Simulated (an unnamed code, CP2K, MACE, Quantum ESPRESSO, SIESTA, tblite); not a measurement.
# Bulk modulus of I-43d (COD entry) Si3N4, size series (28 atoms) across programs

How stiff is I-43d (COD entry) Si3N4, size series (28 atoms) under an even change of volume, and do other programs and learned potentials give the same pressure and slope as plane waves?

Results are calculated, not measured.

### 1. Set-up

The cell holds 28 atoms (12 Si and 16 N), with edges of 6.47, 6.47 and 6.47 Å. Recipe: I-43d (COD entry) Si3N4 (cell 6.475, 6.475, 6.475, 90, 90, 90), 1 x 1 x 1 conventional cells; every coordinate displaced by a Gaussian of 0.03 Å. Then the atoms were relaxed with MACE MPA-0 medium in the fixed cell.

Bonds by pair of elements; cutoffs follow the first minimum of g(r), held within bounds set by covalent radii, and pairs that aren't listed don't count as bonded:

| pair A-B | cutoff (Å) | bonds | mean length (Å) | spread (Å) | shortest (Å) | B about A | A about B |
| --- | --- | --- | --- | --- | --- | --- | --- |
| N-Si | 2.17 | 48 | 1.75 | 0.001 | 1.75 | 3 | 4 |

### 2. The reference input

Quantum ESPRESSO 7.5: Kohn-Sham DFT, PBE, SSSP efficiency 1.3.0 pseudopotentials, plane waves. Its input, pw.in, for the unchanged cell:

```
&control
  calculation = 'scf'
  pseudo_dir = './pseudo'
  outdir = './tmp'
  disk_io = 'none'
  tprnfor = .true.
  tstress = .true.
/
&system
  ibrav = 0
  nat = 28
  ntyp = 2
  ecutwfc = 60
  ecutrho = 480
  nosym = .true.
  occupations = 'smearing'
  smearing = 'fd'
  degauss = 0.003675
/
&electrons
  conv_thr = 1.4e-07
  electron_maxstep = 100
  mixing_beta = 0.4
  mixing_mode = 'plain'
  diagonalization = 'david'
/
ATOMIC_SPECIES
Si 28.085 Si.upf
N 14.007 N.upf
CELL_PARAMETERS angstrom
6.47470 0.00000 0.00000
0.00000 6.47470 0.00000
0.00000 0.00000 6.47470
ATOMIC_POSITIONS crystal
Si 0.37468 0.50027 0.75096
Si 0.12465 0.50046 0.25060
Si 0.62458 0.00055 0.75052
Si 0.87471 0.00026 0.25083
[... 22 atom lines left out ...]
N 0.53156 0.46877 0.96891
N 0.96821 0.53247 0.46894
K_POINTS gamma
```

```console
$ OMP_NUM_THREADS=1 pw.x -in pw.in > output.txt
```

The job ended after 45 s (1 MPI rank of Arm Neoverse V2, shared host; peak memory 0.69 GiB).

It converged with an r.m.s. force component of 0.19 eV/Å and a pressure of 3.5 GPa.

### 3. Programs and settings

Every level solves the same cells as single points. CPU time is summed over a level's finished runs, on a host shared with the other runs, so it is rough; the force column is the median over cells of the r.m.s. difference of force components from the reference.

| level | basis or training data | k-points | runs finished | CPU time | peak memory (GiB) | force difference (meV/Å) |
| --- | --- | --- | --- | --- | --- | --- |
| QE, PBE | plane waves, SSSP efficiency, 60/480 Ry | Γ | 8 of 8 | 5.6 min | 0.72 | reference |
| CP2K double zeta, PBE | DZVP-MOLOPT-SR, GTH-PBE potentials, 600 Ry | Γ | 8 of 8 | - | - | 3.7 |
| SIESTA DZP, PBE | DZP orbitals, shift 0.01 Ry, mesh 500 Ry | Γ | 8 of 8 | - | - | 5.0 |
| CP2K double zeta, LDA | DZVP-MOLOPT-SR, GTH-PADE potentials, 600 Ry | Γ | 8 of 8 | - | - | 40 |
| CP2K double zeta, RPBE | DZVP-MOLOPT-SR, GTH-PBE potentials, 600 Ry | Γ | 8 of 8 | - | - | 4.7 |
| tblite GFN1-xTB | tight binding with its own dispersion term | Γ | 8 of 8 | - | - | 48 |
| MACE MP-0b3 medium | trained on PBE(+U) plane-wave data | - | 8 of 8 | - | - | 228 |
| MACE MPA-0 medium | trained on PBE(+U) plane-wave data | - | 8 of 8 | - | - | 185 |

The reference's own r.m.s. force component runs from 128 to 236 meV/Å over these cells. MACE MPA-0 medium relaxed the atoms, so in the cells that it relaxed its own forces are small, and its entry isn't an independent test there.

### 4. Pressure against volume

The cell is scaled evenly with fractional positions held. The unchanged volume is 9.694 Å³ an atom. Pressures in GPa:

| level | -6 % | -3 % | 0 | +3 % | +6 % |
| --- | --- | --- | --- | --- | --- |
| QE, PBE | 22.71 | 12.40 | 3.45 | -4.22 | -10.84 |
| CP2K double zeta, PBE | 22.74 | 12.67 | 3.96 | -3.57 | -10.07 |
| SIESTA DZP, PBE | 25.61 | 15.41 | 6.75 | -0.85 | -7.59 |
| CP2K double zeta, LDA | 11.66 | 2.23 | -5.89 | -12.89 | -18.92 |
| CP2K double zeta, RPBE | 23.61 | 13.57 | 4.89 | -2.63 | -9.12 |
| tblite GFN1-xTB | 39.99 | 28.75 | 19.14 | 10.88 | 3.78 |
| MACE MP-0b3 medium | 20.33 | 10.60 | 2.33 | -4.67 | -10.53 |
| MACE MPA-0 medium | 21.45 | 10.60 | 1.48 | -6.12 | -12.46 |

Energy less that of the unchanged cell at the same level, in meV an atom:

| level | -6 % | -3 % | +3 % | +6 % |
| --- | --- | --- | --- | --- |
| QE, PBE | 46.78 | 14.65 | 0.36 | 13.65 |
| CP2K double zeta, PBE | 46.80 | 14.90 | -0.06 | 12.46 |
| SIESTA DZP, PBE | 56.90 | 19.89 | -5.18 | 2.64 |
| CP2K double zeta, LDA | 8.89 | -3.50 | 17.26 | 46.27 |
| CP2K double zeta, RPBE | 50.07 | 16.56 | -1.62 | 9.18 |
| tblite GFN1-xTB | 105.33 | 43.22 | -27.05 | -40.19 |
| MACE MP-0b3 medium | 39.37 | 11.53 | 2.31 | 16.26 |
| MACE MPA-0 medium | 39.52 | 10.71 | 4.42 | 21.45 |

### 5. Moduli

From the three volumes nearest the unchanged one: B from the slope of pressure against ln V and from the curvature of the energy, the pressure that the slope of the energy implies, and the volume change at which the printed pressure crosses zero (a dash if it doesn't within the range).

| level | B from pressures (GPa) | B from energies (GPa) | printed pressure (GPa) | pressure from energies (GPa) | zero pressure at (%) |
| --- | --- | --- | --- | --- | --- |
| QE, PBE | 276.9 | 275.7 | 3.45 | 3.94 | +1.3 |
| CP2K double zeta, PBE | 270.6 | 272.5 | 3.96 | 4.12 | +1.6 |
| SIESTA DZP, PBE | 271.0 | 270.1 | 6.75 | 6.91 | +2.7 |
| CP2K double zeta, LDA | 252.1 | 252.6 | -5.89 | -5.72 | -2.2 |
| CP2K double zeta, RPBE | 270.0 | 274.2 | 4.89 | 5.01 | +1.9 |
| tblite GFN1-xTB | 297.8 | 297.0 | 19.14 | 19.36 | - |
| MACE MP-0b3 medium | 254.5 | 254.1 | 2.33 | 2.54 | +1.0 |
| MACE MPA-0 medium | 278.6 | 277.8 | 1.48 | 1.73 | +0.6 |

As a check by hand on the reference: from -3 to +3 % the pressure falls by 16.61 GPa while ln V grows by 0.0600, a ratio of 276.8 GPa.

### 6. Stiffness

From ±1 % strain along x and a shear of 2 % (engineering, one-sided) in xy, in the cell's Cartesian axes, in GPa:

| level | C11 | C12 | C13 | C66 |
| --- | --- | --- | --- | --- |
| QE, PBE | 480 | 172 | 172 | 248 |
| CP2K double zeta, PBE | 473 | 168 | 168 | 248 |
| SIESTA DZP, PBE | 470 | 170 | 170 | 244 |
| CP2K double zeta, LDA | 450 | 152 | 152 | 242 |
| CP2K double zeta, RPBE | 474 | 167 | 167 | 248 |
| tblite GFN1-xTB | 472 | 208 | 208 | 209 |
| MACE MP-0b3 medium | 427 | 167 | 167 | 232 |
| MACE MPA-0 medium | 470 | 180 | 181 | 260 |

Gap between the highest filled and the lowest empty level on the runs' k-points, in eV:

| level | -6 % | -3 % | 0 | +3 % | +6 % |
| --- | --- | --- | --- | --- | --- |
| QE, PBE | 4.82 | 4.76 | 4.70 | 4.38 | 4.02 |
| CP2K double zeta, PBE | 4.83 | 4.76 | 4.67 | 4.47 | 4.28 |
| SIESTA DZP, PBE | 4.69 | 4.63 | 4.56 | 4.50 | 4.22 |
| CP2K double zeta, LDA | 4.63 | 4.56 | 4.50 | 4.35 | 4.16 |
| CP2K double zeta, RPBE | 4.92 | 4.85 | 4.74 | 4.54 | 4.34 |

### 7. Outcome

The plane-wave reference (PBE) gives a bulk modulus of 276.9 GPa from its pressures, at a volume where its pressure is 3.45 GPa; that pressure crosses zero at +1.3 %. Other programs at PBE: CP2K double zeta, PBE 270.6 GPa (-2 %) and SIESTA DZP, PBE 271.0 GPa (-2 %); their pressures lie +0.51 to +3.29 GPa from the reference's. Other functionals: CP2K double zeta, LDA 252.1 GPa (-9 %) and CP2K double zeta, RPBE 270.0 GPa (-2 %); their pressures lie -9.35 to +1.43 GPa from the reference's.

Learned potentials: MACE MP-0b3 medium 254.5 GPa (-8 %) and MACE MPA-0 medium 278.6 GPa (+1 %); their pressures lie -1.98 to -1.13 GPa from the reference's. Tight binding: tblite GFN1-xTB 297.8 GPa (+8 %); its pressure lies +15.68 GPa from the reference's. The moduli are read at one volume but at unlike pressures, and a cell under tension is as a rule softer than one under compression. All slopes lie within 9 % of the reference's, while the pressures at one volume spread over 25.0 GPa, so the levels would settle at unlike volumes. Moduli from the energies run from 253 to 297 GPa, within 10 % of those from pressures. C11 is 480 GPa in the reference, and the other levels lie -11 to -1 % from it. The reference's gap falls as the cell grows, from 4.82 eV at -6 % to 4.02 eV at +6 %.

**Limits.** Atoms are held in fractional coordinates, so these moduli are upper bounds to relaxed ones. Three points at finite strain give rough moduli, at the given volume rather than at zero pressure. Pressures at a fixed plane-wave cutoff or in a small atom-centred basis hold some basis error. The reference samples only Γ, in a cell whose shortest periodic width is 6 Å. The reference isn't exact: its cutoffs and mesh weren't converged further here. SIESTA's automatically made basis is far from complete, and its potentials were converted by us (checked for H, C, O, Si, Ge and Ca alone). The learned potentials mimic data converged in k, so the sampling error of the reference's coarse mesh counts against them here, while programs on the same mesh share it. Where levels are smeared, the DFT runs use Fermi–Dirac occupations at 580 K (0.05 eV), and energies are free energies.

[Logs are printed without paths, hosts, clocks, repeated set-up lines and the standing remarks that a program may print on its own settings, such as how far it seeks lower states.]

[Hosts, paths, dates, database ids (printed as entryN), source tags and the programs' standing remarks are cut or masked in the printed files.]
